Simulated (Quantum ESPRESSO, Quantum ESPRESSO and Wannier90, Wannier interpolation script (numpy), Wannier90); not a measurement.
**CoO: cost and accuracy of the Hall conductivities**

Aim: repeat the whole chain for CoO with tighter settings, and see what each step buys.

Main program and level: Quantum ESPRESSO and Wannier90; PBE, plane waves, spinors with spin–orbit coupling; Wannier interpolation.

### 1. The starting structure

It takes space group I4/mmm (No. 139, tetragonal). The conventional cell has a = 3.016 Å, b = 3.016 Å, c = 4.214 Å, α = 90.00°, β = 90.00°, γ = 90.00°. Nearest to Co lie 6 O at 2.11 to 2.13 Å. Nearest to O lie 6 Co at 2.11 to 2.13 Å. Farther neighbours and most contacts between anions are not listed.

Structure file:

```cif
data_structure
_symmetry_space_group_name_H-M 'P 1'
_symmetry_Int_Tables_number 1
_cell_length_a 2.9981
_cell_length_b 2.9981
_cell_length_c 2.9981
_cell_angle_alpha 119.605
_cell_angle_beta 119.605
_cell_angle_gamma 90.686
_cell_volume 19.17
loop_
_atom_site_label
_atom_site_type_symbol
_atom_site_fract_x
_atom_site_fract_y
_atom_site_fract_z
_atom_site_occupancy
Co1 Co 0.00000 0.00000 0.00000 1
O2 O 0.50000 0.50000 0.00000 1
```

The cell is taken from the Crystallography Open Database. 

### 2. Self-consistent run, Quantum ESPRESSO

Anomalous and spin Hall currents need spin–orbit coupling here, so the states are spinors from the start. The run fixes the density and the energy scale for the windows of the Wannier step. With the coupling on, the direction of the moments lowers the symmetry and decides which components may be finite.

Starting order: parallel moments, majority spin along (0.00, 0.00, 1.00).

scf.in

```
&control
  calculation = 'scf', prefix = 'w', outdir = './tmp', pseudo_dir = './pseudo'
/
&system
  ibrav = 0, nat = 2, ntyp = 2
  ecutwfc = 72
  occupations = 'smearing', smearing = 'fd', degauss = 0.003675
  nbnd = 31
  noncolin = .true., lspinorb = .true.
  starting_magnetization(1) = 0.265, angle1(1) = 0.0000, angle2(1) = 0.0000
/
&electrons
  conv_thr = 1e-09, mixing_beta = 0.4, mixing_mode = 'plain', electron_maxstep = 100
/
CELL_PARAMETERS angstrom
 -1.50800000 1.50800000 2.10724754
 1.50800000 -1.50800000 2.10724754
 1.50800000 1.50800000 -2.10724754
ATOMIC_SPECIES
 Co 1.0 Co.upf
 O 1.0 O.upf
ATOMIC_POSITIONS crystal
 Co 0.00000000 0.00000000 0.00000000
 O 0.50000000 0.50000000 0.00000000
K_POINTS automatic
 8 8 8 0 0 0
```

Run with:

```
> OMP_NUM_THREADS=1 mpirun -n 4 pw.x -nk 4 -in scf.in > scf.out
```

Log:

```text
[excerpt: banner, timings and solver notes left out]
Program PWSCF v.7.5 starts
     bravais-lattice index     =            0
     lattice parameter (alat)  =       5.6656  a.u.
     unit-cell volume          =     129.3525 (a.u.)^3
     number of atoms/cell      =            2
     number of atomic types    =            2
     number of electrons       =        23.00
     number of Kohn-Sham states=           31
[...]
Called by *egterg:
     Called by h_psi:
                                        0.00s GPU  (     766 calls)
     General routines
     Parallel routines
=------------------------------------------------------------------------------=
   JOB DONE.
=------------------------------------------------------------------------------=
=------------------------------------------------------------------------------=
   JOB DONE.
=------------------------------------------------------------------------------=
[key lines of the parts left out:]
total magnetization       =     0.00    -0.00     2.96 Bohr mag/cell
!    total energy              =    -338.99909088 Ry
the Fermi energy is    14.3442 ev
convergence has been achieved in  14 iterations
```

Run time: 20 s. Hardware: 4 MPI ranks of Arm Neoverse V2, shared host.

This step gave:

* Fermi energy: 14.34 eV
* magnetization: 0, 0, 2.96 μB
* absolute magnetization: 2.98 μB

The run ends ferromagnetic, in the typed pattern.

### 3. States on the Wannier mesh

This interface needs every point of a uniform mesh, without symmetry, and many empty states for the outer window.

nscf.in

```
&control
  calculation = 'nscf', prefix = 'w', outdir = './tmp', pseudo_dir = './pseudo', verbosity = 'low'
/
&system
  ibrav = 0, nat = 2, ntyp = 2
  ecutwfc = 72
  occupations = 'smearing', smearing = 'fd', degauss = 0.003675
  nbnd = 40
  noncolin = .true., lspinorb = .true.
  starting_magnetization(1) = 0.265, angle1(1) = 0.0000, angle2(1) = 0.0000
  nosym = .true., noinv = .true.
/
&electrons
  conv_thr = 1e-09, mixing_beta = 0.4, mixing_mode = 'plain', electron_maxstep = 100, diago_full_acc = .true.
/
CELL_PARAMETERS angstrom
 -1.50800000 1.50800000 2.10724754
 1.50800000 -1.50800000 2.10724754
 1.50800000 1.50800000 -2.10724754
ATOMIC_SPECIES
 Co 1.0 Co.upf
 O 1.0 O.upf
ATOMIC_POSITIONS crystal
 Co 0.00000000 0.00000000 0.00000000
 O 0.50000000 0.50000000 0.00000000
K_POINTS crystal
125
 0.0000000000 0.0000000000 0.0000000000 0.00800000
 0.0000000000 0.0000000000 0.2000000000 0.00800000
 0.0000000000 0.0000000000 0.4000000000 0.00800000
 ... (the rest of the uniform mesh)
```

Run with:

```
> OMP_NUM_THREADS=1 mpirun -n 4 pw.x -nk 4 -in nscf.in > nscf.out
```

Log:

```text
[excerpt: banner, timings and solver notes left out]
[banner, memory and clock lines left out]
     bravais-lattice index     =            0
     lattice parameter (alat)  =       5.6656  a.u.
     unit-cell volume          =     129.3525 (a.u.)^3
     number of atoms/cell      =            2
     number of atomic types    =            2
     number of electrons       =        23.00
     number of Kohn-Sham states=           40
     kinetic-energy cutoff     =      72.0000  Ry
     charge density cutoff     =     288.0000  Ry
[...]
new r_m :   0.2899 (alat units)  1.6426 (a.u.) for type    2
     The potential is recalculated from file :
     ./tmp/w.save/charge-density
     Starting wfcs are   28 randomized atomic wfcs +   12 random wfcs
     Band Structure Calculation
     End of band structure calculation
     Number of k-points >= 100: set verbosity='high' to print the bands.
     the Fermi energy is    14.3323 ev
     (compare with:    14.3442 eV, computed in scf)
     XML data file, pseudopotentials, collected wavefunctions
                                        0.00s GPU  (     914 calls)
                                        0.00s GPU  (     914 calls)
```

It took 27 s on 4 MPI ranks; 1.8 min of CPU time.

### 4. The interface to Wannier90

Overlaps between neighbouring points give spreads and the position operator; the spin matrices serve the spin current.

pw2wan.in

```
&inputpp
  outdir = './tmp', prefix = 'w', seedname = 'w'
  write_mmn = .true., write_amn = .true., write_spn = .true., spn_formatted = .true.
/
```

Run with:

```
> OMP_NUM_THREADS=1 mpirun -n 4 pw2wannier90.x -in pw2wan.in > pw2wannier90.out
```

Log:

```text
[excerpt: banner, timings and solver notes left out]
[banner, memory and clock lines left out]
     Reading nscf_save data
     ./tmp/w.save/
     IMPORTANT: XC functional enforced from input :
     Exchange-correlation= PBE
                           (   1   4   3   4   0   0   0)
     Any further DFT definition will be discarded
     Please, verify this is what you really want
     Check: negative core charge=   -0.000004
     Reading collected, re-writing distributed wavefunctions
      Spin CASE ( non-collinear )
  Wannier mode is: standalone
  -----------------
[...]
0.000000    0.000000    0.000000  0  1  1    1.000000
[... cut ...]
  *** Compute  A projections
  Number of local k points =      125
  AMN calculated
  ---------------
  *** Compute  M
  ---------------
  Number of local k points =      125
  MMN calculated
  ------------------
  *** Compute  Spin
  ------------------
  Number of local k points =      125
  SPIN calculated
  *** Orbital terms are not computed
  *** SHC terms are not computed
  ----------------
  *** Write bands
  ----------------
  *** Plot info is not printed
  *** Parity info is not printed
  ------------
  *** Stop pp
  ------------
     Internal routines:
     Internal routines:
```

The job ended after 13 s (4 MPI ranks; 51 s of CPU time).

### 5. Wannier90

The subspace is chosen for smoothness across the zone with the frozen states kept; with no localisation steps the functions are the projections of the trial orbitals on that subspace.

w.win

```
num_wann = 20
num_bands = 32
exclude_bands = 1-8
dis_win_max = 35.87
dis_froz_max = 15.74
dis_num_iter = 40
dis_conv_tol = 1e-7
dis_mix_ratio = 0.8
num_iter = 0
conv_tol = 1e-6
conv_window = 4
num_print_cycles = 50
guiding_centres = true
spinors = true
spn_formatted = true
write_u_matrices = true
begin projections
f=0.000000,0.000000,0.000000:s;d
f=0.500000,0.500000,0.000000:s;p
end projections
begin unit_cell_cart
ang
 -1.50800000 1.50800000 2.10724754
 1.50800000 -1.50800000 2.10724754
 1.50800000 1.50800000 -2.10724754
end unit_cell_cart
begin atoms_frac
Co 0.00000000 0.00000000 0.00000000
O 0.50000000 0.50000000 0.00000000
end atoms_frac
mp_grid = 5 5 5
begin kpoints
 0.0000000000 0.0000000000 0.0000000000
 0.0000000000 0.0000000000 0.2000000000
 0.0000000000 0.0000000000 0.4000000000
 ... (the rest of the uniform mesh)
end kpoints
```

Run with:

```
> OMP_NUM_THREADS=1 mpirun -n 4 wannier90.x w > wannier90.out
```

Log:

```text
[excerpt: banners, tables of k-points and intermediate centres left out]
                                    SYSTEM
                                    ------
                              Lattice Vectors (Ang)
                    a_1    -1.508000   1.508000   2.107248
                    a_2     1.508000  -1.508000   2.107248
                    a_3     1.508000   1.508000  -2.107248
                   Unit Cell Volume:      19.16806  (Ang^3)
                        Reciprocal-Space Vectors (Ang^-1)
                    b_1     0.000000   2.083284   1.490851
[...]
 All done: wannier90 exiting
```

Read from the output:

| Property | Result |
| --- | --- |
| gauge-invariant spread | 11.33 Å² |
| diagonal spread | 6.93e-6 Å² |
| off-diagonal spread | 2.969 Å² |
| total spread | 14.30 Å² |

Interpolated by postw90 (geninterp) along a path through the zone, the model misses the run's bands near the Fermi energy by 18 meV r.m.s. (83 meV at most).

(Part 1 of 4 ends here.)

[Logs and program files are shortened in this print: banners, set-up blocks, solver, clock and traceback lines can be left out without a mark of their own.]

[Logs are printed without paths, hosts, clocks, repeated set-up lines and the standing remarks that a program may print on its own settings, such as how far it seeks lower states.]

[Hosts, paths, dates, database ids (printed as entryN), source tags and the programs' standing remarks are cut or masked in the printed files.]

[Where a cell is said to come from a database of computed structures, the database is the Materials Project.]

[Lattice constants of own cells that a recipe calls measured were typed without a cited source.]
